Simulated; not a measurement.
# Angle-resolved view of the (110) face of bcc Rb (4-atom slab), part 2 of 2

Wanted: the bands by layer, the work function or ionisation potential, and valence spectra of the (110) face of bcc Rb (4-atom slab).

DFT, PBEsol, plane-wave PAW, default files, scalar-relativistic.

So far, work function, upper face (eV): step 2 (relaxation) 2.28.

## Step 3: Layer-resolved bands, DOS and potential (continued)

Peaks of A(k,E) at the labelled points: for each region the eleven nearest the zero at most, each over 6 % of that point's highest, and the highest may be left out; weight and spread sum the levels within three half widths or 0.3 eV, so near peaks share levels. Peaks of the spectral function, the first 40 of 84 rows:

| point | weight on | E (eV) | A (1/eV) | weight near the peak | rms spread of levels (eV) |
| --- | --- | --- | --- | --- | --- |
| (½,0) | total | 1.1 | 6.481 | 6 | 0.19 |
| (½,0) | total | 1.76 | 4.36 | 3 | 0.234 |
| (½,0) | total | 2.9 | 7.273 | 7 | 0.21 |
| (½,0) | top | 1.1 | 1.551 | 1.402 | 0.191 |
| (½,0) | top | 1.76 | 1.729 | 1.064 | 0.173 |
| (½,0) | top | 2.88 | 2.026 | 1.791 | 0.198 |
| (½,0) | middle | 0.4 | 0.871 | 0.902 | 0.235 |
| (½,0) | middle | 1.14 | 1.891 | 1.603 | 0.17 |
| (½,0) | middle | 2.7 | 1.383 | 1.686 | 0.233 |
| (½,0) | middle | 3.16 | 1.735 | 2.284 | 0.362 |
| (½,0) | middle | 3.54 | 1.179 | 1.602 | 0.262 |
| Γ | total | -1.86 | 2.16 | 2 | 0.173 |
| Γ | total | -1.56 | 2.268 | 3 | 0.377 |
| Γ | total | -0.98 | 2.044 | 2 | 0.284 |
| Γ | total | -0.28 | 1.939 | 1 | 0 |
| Γ | total | 0.74 | 2.212 | 2 | 0.199 |
| Γ | total | 1.1 | 2.328 | 3 | 0.399 |
| Γ | total | 1.7 | 2.302 | 2 | 0.287 |
| Γ | total | 2.48 | 4.76 | 4 | 0.17 |
| Γ | total | 3.4 | 5.487 | 6 | 0.315 |
| Γ | top | -1.54 | 0.689 | 0.823 | 0.353 |
| Γ | top | -0.98 | 0.636 | 0.67 | 0.284 |
| Γ | top | -0.28 | 0.454 | 0.222 | 0 |
| Γ | top | 0.74 | 0.665 | 0.641 | 0.199 |
| Γ | top | 1.1 | 0.713 | 0.827 | 0.364 |
| Γ | top | 1.68 | 0.469 | 0.517 | 0.275 |
| Γ | top | 2.8 | 1.135 | 1.415 | 0.321 |
| Γ | top | 3.22 | 1.091 | 1.37 | 0.296 |
| Γ | middle | -1.88 | 0.658 | 0.429 | 0.111 |
| Γ | middle | -0.98 | 0.554 | 0.351 | 0.199 |
| Γ | middle | -0.28 | 0.399 | 0.204 | 0 |
| Γ | middle | 0.74 | 0.34 | 0.281 | 0.198 |
| Γ | middle | 1.1 | 0.326 | 0.418 | 0.405 |
| Γ | middle | 1.7 | 0.338 | 0.266 | 0.287 |
| Γ | middle | 2.64 | 0.944 | 0.909 | 0.275 |
| Γ | middle | 3.48 | 1.339 | 1.337 | 0.238 |
| (0,½) | total | 0.2 | 5.399 | 4 | 0.105 |
| (0,½) | total | 0.92 | 4.355 | 4 | 0.24 |
| (0,½) | total | 1.4 | 4.643 | 6 | 0.364 |
| (0,½) | total | 1.8 | 4.547 | 4 | 0.205 |

The DOS has structure finer than the step of the table below, so its rows give means over 1 eV, whole bins alone (the curve runs from -30.0 to 3.33 eV). Peaks (eV: height): total -28.9: 18.7, -13.0: 56.5, 2.7: 11.5; Rb 4p -13.0: 56.3; Rb 5s 0.3: 3.71; Rb 5p* 1.3: 8.29, 1.8: 8.70, 2.7: 11.2; Rb 4s -28.9: 18.6.

* holds the states left over by the projection beside any projected weight of its own. DOS against E, zero at the Fermi level; means over each step; values in states/eV/cell:

| E (eV) | total | Rb 4p | Rb 5s | Rb 5p* | Rb 4s |
| --- | --- | --- | --- | --- | --- |
| -29 | 7.98 | 1.1e-4 | 0.0320 | 0 | 7.94 |
| -28 | 0.0244 | 0 | 1.1e-4 | 0 | 0.0243 |
| -27 | 0 | 0 | 0 | 0 | 0 |
| -26 | 0 | 0 | 0 | 0 | 0 |
| -25 | 0 | 0 | 0 | 0 | 0 |
| -24 | 0 | 0 | 0 | 0 | 0 |
| -23 | 0 | 0 | 0 | 0 | 0 |
| -22 | 0 | 0 | 0 | 0 | 0 |
| -21 | 0 | 0 | 0 | 0 | 0 |
| -20 | 0 | 0 | 0 | 0 | 0 |
| -19 | 0 | 0 | 0 | 0 | 0 |
| -18 | 0 | 0 | 0 | 0 | 0 |
| -17 | 0 | 0 | 0 | 0 | 0 |
| -16 | 0 | 0 | 0 | 0 | 0 |
| -15 | 0 | 0 | 0 | 0 | 0 |
| -14 | 0.00810 | 0.00807 | 2.2e-5 | 0 | 0 |
| -13 | 24.0 | 23.9 | 0.0635 | 0 | 0 |
| -12 | 0.00889 | 0.00887 | 1.6e-5 | 0 | 0 |
| -11 | 0 | 0 | 0 | 0 | 0 |
| -10 | 0 | 0 | 0 | 0 | 0 |
| -9 | 0 | 0 | 0 | 0 | 0 |
| -8 | 0 | 0 | 0 | 0 | 0 |
| -7 | 0 | 0 | 0 | 0 | 0 |
| -6 | 0 | 0 | 0 | 0 | 0 |
| -5 | 0 | 0 | 0 | 0 | 0 |
| -4 | 0 | 0 | 0 | 0 | 0 |
| -3 | 0 | 0 | 0 | 0 | 0 |
| -2 | 0.353 | 0 | 0.349 | 0.00378 | 0 |
| -1 | 2.01 | 0 | 1.96 | 0.0523 | 0 |
| 0 | 3.65 | 0 | 3.24 | 0.414 | 0 |
| 1 | 6.80 | 0 | 1.35 | 5.45 | 0 |
| 2 | 8.34 | 0 | 0.343 | 8.00 | 0 |

Sums over each group's atoms; a table of it gives point samples, which can step over narrow peaks. DOS of the group against E, zero at the Fermi level; 7 of 12 lines; values in states/eV:

| E (eV) | layer 2: Rb 4p | layer 3: Rb 4p | layer 2: Rb 5s | layer 3: Rb 5s | layer 1: Rb 5s | other layers: Rb 5s | layer 1: Rb 4p |
| --- | --- | --- | --- | --- | --- | --- | --- |
| -4 | 0 | 0 | 0 | 0 | 0 | 0 | 0 |
| -2 | 0 | 0 | 0.0673 | 0.0673 | 0.0265 | 0.0265 | 0 |
| 0 | 0 | 0 | 0.882 | 0.882 | 0.815 | 0.815 | 0 |
| 2 | 0 | 0 | 0.0656 | 0.0656 | 0.0920 | 0.0920 | 0 |

This run's widths, added to any smearing of the DOS itself: Gaussian 0.3 eV, Lorentzian 0.1 eV plus 0.03 an eV of depth. The intensity by binding energy, zero at the Fermi level; values in % of the maximum within 13 eV:

| binding energy (eV) | 21.2 eV | 100 eV | 1486.7 eV | 9251.7 eV |
| --- | --- | --- | --- | --- |
| 0 | 63.6 | 1.12 | 0.545 | 1.44 |
| 2 | 9.11 | 0.250 | 0.160 | 0.327 |
| 4 | 0.279 | 0.129 | 0.118 | 0.142 |
| 6 | 0.101 | 0.198 | 0.187 | 0.212 |
| 8 | 0.0518 | 0.368 | 0.355 | 0.384 |
| 10 | 0.0316 | 0.977 | 0.963 | 0.998 |
| 12 | - | 8.61 | 8.89 | 8.95 |
| 14 | - | 9.95 | 9.26 | 9.27 |
| 16 | - | 1.06 | 0.998 | 1.07 |
| 18 | - | 0.443 | 0.399 | 0.504 |
| 20 | - | 0.314 | 0.259 | 0.417 |
| 22 | - | 0.331 | 0.246 | 0.509 |
| 24 | - | 0.512 | 0.348 | 0.867 |
| 26 | - | 1.28 | 0.830 | 2.29 |
| 28 | - | 10.4 | 6.81 | 19.6 |

Maxima picked by a test of local sharpness, so broad peaks and shoulders can be missing; peaks within 0.45 eV of a curve's cut are left out. Valence peaks, by row:

| photon energy (eV) | binding energy (eV) | height (% of the maximum within 13 eV) | main shell | its share (%) |
| --- | --- | --- | --- | --- |
| 21.2 | 0.25 | 100 | Rb 5s | 86.06 |
| 100 | 28.95 | 40.85 | Rb 4s | 99.89 |
| 100 | 13.05 | 103.9 | Rb 4p | 99.92 |
| 1487 | 28.9 | 25.44 | Rb 4s | 99.85 |
| 1487 | 13 | 101.7 | Rb 4p | 99.96 |
| 9252 | 28.9 | 73.04 | Rb 4s | 99.93 |
| 9252 | 13 | 101.5 | Rb 4p | 99.88 |

From the Fermi level. Table of planar mean, electrostatic potential by z:

| z (Å) | planar mean, electrostatic potential (eV) |
| --- | --- |
| 0 | 2.28 |
| 1 | 2.28 |
| 2 | 2.28 |
| 3 | 2.28 |
| 4 | 2.26 |
| 5 | 2.16 |
| 6 | 1.73 |
| 7 | -0.0480 |
| 8 | -8.92 |
| 9 | 0.312 |
| 10 | 1.88 |
| 11 | 0.114 |
| 12 | -8.70 |
| 13 | 0.429 |
| 14 | 1.86 |
| 15 | -0.0554 |
| 16 | -8.66 |
| 17 | 0.570 |
| 18 | 1.87 |
| 19 | -0.235 |
| 20 | -8.57 |
| 21 | 0.336 |
| 22 | 1.81 |
| 23 | 2.18 |
| 24 | 2.26 |
| 25 | 2.28 |
| 26 | 2.28 |
| 27 | 2.28 |

Sums over each group's atoms; left-over states aren't shared out by site. Site centres, by row:

| group | element | shell | occupied states | centre of occupied part (eV) | centre up to the window's top (eV) |
| --- | --- | --- | --- | --- | --- |
| layer 1 | Rb | 4s | 1.993 | -29.02 | -29.02 |
| layer 1 | Rb | 5s | 0.9802 | -1.061 | -0.1264 |
| layer 1 | Rb | 4p | 5.986 | -13.11 | -13.11 |
| layer 2 | Rb | 4s | 1.991 | -28.82 | -28.82 |
| layer 2 | Rb | 5s | 0.9843 | -1.245 | -0.2837 |
| layer 2 | Rb | 4p | 5.982 | -12.91 | -12.91 |
| layer 3 | Rb | 4s | 1.991 | -28.82 | -28.82 |
| layer 3 | Rb | 5s | 0.9843 | -1.245 | -0.2837 |
| layer 3 | Rb | 4p | 5.982 | -12.91 | -12.91 |
| other layers | Rb | 4s | 1.993 | -29.02 | -29.02 |
| other layers | Rb | 5s | 0.9802 | -1.061 | -0.1264 |
| other layers | Rb | 4p | 5.986 | -13.11 | -13.11 |

Window up to 3.3 eV. Shell moments, by row:

| element | shell | occupied states an atom | centre of occupied part (eV) | rms width of occupied part (eV) | centre up to the window's top (eV) | rms width up to the window's top (eV) |
| --- | --- | --- | --- | --- | --- | --- |
| Rb | 4s | 1.992 | -28.92 | 0.1476 | -28.92 | 0.1476 |
| Rb | 5s | 0.9822 | -1.153 | 2.998 | -0.2041 | 2.432 |
| Rb | 4p | 5.984 | -13.01 | 0.1528 | -13.01 | 0.1528 |
| Rb | 5p* | 0.04005 | -0.4435 | 0.4109 | 2.133 | 0.8163 |

Recipe: projected DOS times atomic cross section and asymmetry factor (unpolarised light, 54.7° from the beam), occupied states only, Fermi edge at 300 K, a Lorentzian width of 0.1 eV growing by 0.03 eV per eV of binding energy, and a resolution of 0.3 eV. Each atom is damped by exp[−depth/(λ cos θ)], θ = 30° from the normal, λ from the universal curve. Curves are cut 10 eV under the photon energy, above any shell that the free atom's threshold puts out of reach, or at the lower edge of the window: 11.2 eV at 21.2 eV, 30 eV at 100 eV, 30 eV at 1486.7 eV and 30 eV at 9251.7 eV. A star in tables and legends marks shells that hold the states left over by the projection (0.3 % of the filled ones), a stand-in for orbitals that the files don't project on. Matrix elements of the solid and inelastic losses aren't modelled, nor non-dipole terms, which matter above 3 keV.

Share of each shell in the spectrum's area (%), by photon energy:

| shell | 21.2 eV | 100 eV | 1486.7 eV | 9251.7 eV |
| --- | --- | --- | --- | --- |
| Rb 4s | 0.0 | 34.7 | 25.6 | 49.2 |
| Rb 5s | 90.4 | 1.5 | 0.8 | 1.5 |
| Rb 4p | 0.0 | 63.8 | 73.6 | 49.3 |
| Rb 5p* | 9.6 | 0.0 | 0.0 | 0.0 |

Cross sections used, in Mb an electron:

| shell | 21.2 eV | 100 eV | 1486.7 eV | 9251.7 eV |
| --- | --- | --- | --- | --- |
| Rb 4s | - | 0.089 | 0.0017 | 4.1e-5 |
| Rb 5s | 0.019 | 0.0065 | 9.0e-5 | 2.1e-6 |
| Rb 4p | - | 0.047 | 0.0014 | 1.2e-5 |
| Rb 5p* | 0.049 | 0.0016 | 3.9e-5 | 3.3e-7 |

Regions along c: top from 17.9 to 23.9 Å, middle from 12.0 to 15.9 Å.

States with weight above 0.08 nearest the zero at (½,0) of the zone, within the window kept, -1.9 to 3.6 eV (levels that the program groups as degenerate share a row):

| E (eV) | weight, total | weight, top | weight, middle |
| --- | --- | --- | --- |
| 0.36 | 1.00 | 0.15 | 0.38 |
| 0.71 | 1.00 | 0.35 | 0.07 |
| 0.84 | 1.00 | 0.14 | 0.40 |
| 0.93 | 1.00 | 0.27 | 0.06 |
| 1.12 | 1.00 | 0.15 | 0.52 |
| 1.13 | 1.00 | 0.34 | 0.21 |
| 1.27 | 1.00 | 0.15 | 0.35 |
| 1.76 | 1.00 | 0.46 | 0.01 |
| 1.77 | 1.00 | 0.46 | 0.02 |
| 2.61 | 1.00 | 0.30 | 0.18 |

States with weight above 0.08 nearest the zero at Γ of the zone, within the window kept, -1.9 to 3.6 eV (levels that the program groups as degenerate share a row):

| E (eV) | weight, total | weight, top | weight, middle |
| --- | --- | --- | --- |
| -1.89 | 1.00 | 0.15 | 0.38 |
| -1.55 | 1.00 | 0.34 | 0.05 |
| -0.98 | 1.00 | 0.32 | 0.30 |
| -0.28 | 1.00 | 0.22 | 0.20 |
| 0.72 | 1.00 | 0.31 | 0.15 |
| 1.12 | 1.00 | 0.33 | 0.13 |
| 1.69 | 1.00 | 0.19 | 0.14 |
| 2.39 | 1.00 | 0.12 | 0.06 |
| 2.45 | 1.00 | 0.20 | 0.21 |
| 2.65 | 1.00 | 0.18 | 0.33 |

States with weight above 0.08 nearest the zero at (0,½) of the zone, within the window kept, -1.9 to 3.6 eV (levels that the program groups as degenerate share a row):

| E (eV) | weight, total | weight, top | weight, middle |
| --- | --- | --- | --- |
| 0.06 | 2.00 | 0.27 | 0.84 |
| 0.27 | 2.00 | 0.65 | 0.12 |
| 0.92 | 2.00 | 0.63 | 0.60 |
| 1.40 | 2.00 | 0.64 | 0.29 |
| 1.81 | 2.00 | 0.57 | 0.30 |
| 2.42 | 2.00 | 0.28 | 0.78 |
| 2.71 | 2.00 | 0.80 | 0.06 |

States with weight above 0.08 nearest the zero at (½,½) of the zone, within the window kept, -1.9 to 3.6 eV (levels that the program groups as degenerate share a row):

| E (eV) | weight, total | weight, top | weight, middle |
| --- | --- | --- | --- |
| 0.06 | 2.00 | 0.27 | 0.84 |
| 0.27 | 2.00 | 0.65 | 0.12 |
| 0.92 | 2.00 | 0.63 | 0.60 |
| 1.40 | 2.00 | 0.64 | 0.29 |
| 1.81 | 2.00 | 0.57 | 0.30 |
| 2.42 | 2.00 | 0.28 | 0.78 |
| 2.71 | 2.00 | 0.80 | 0.06 |

The largest force component on a free atom is 0.014 eV/Å, so the atoms are at rest for these settings too. At the Fermi level the DOS is 3.81 states/eV a cell, and on the broadened curves Rb 5s holds 91 % of the total there.

## Step 4: Results

* work function: 2.28 eV

In words: The Fermi level of the (110) face of bcc Rb (4-atom slab) lies 2.28 eV below the vacuum. At 21.2 eV the valence spectrum has its highest listed peak within 10.8 eV at 0.2 eV (Rb 5s). The shell named is the one with most of the intensity, cross sections included, not always the one with most states there. In the main run, from 1486.7 eV towards hard X-rays the Rb 4s share grows by 24 points, as its cross section falls more slowly with photon energy than those of the shells it gains on. Small or evenly spaced maxima in the DOS and spectra can be ripples of the k-mesh or the slab's few quantum-well levels. The slab's own atoms span 11.9 Å, so bulk bands appear as a few quantum-well levels, and states of the two faces can mix.

Measured cost of the runs behind these results (PBEsol, Rb, 4 atoms, cutoff 420 eV), all on 4 threads of Intel Xeon Platinum 8488C (Sapphire Rapids), shared host:

| run | k-mesh | wall time |
| --- | --- | --- |
| relaxation of atoms | 10×10×1 | 8.1 s |
| SCF, states at listed k-points, fields at the nuclei and DOS | 14×14×1 | 19 s |

[Hosts, paths, dates, database ids (printed as entryN), source tags and the programs' standing remarks are cut or masked in the printed files.]

[Maps of the electrostatic potential energy from the program leave out the sawtooth potential of an applied field or a dipole correction, so their vacuum need not be flat; work functions include it.]
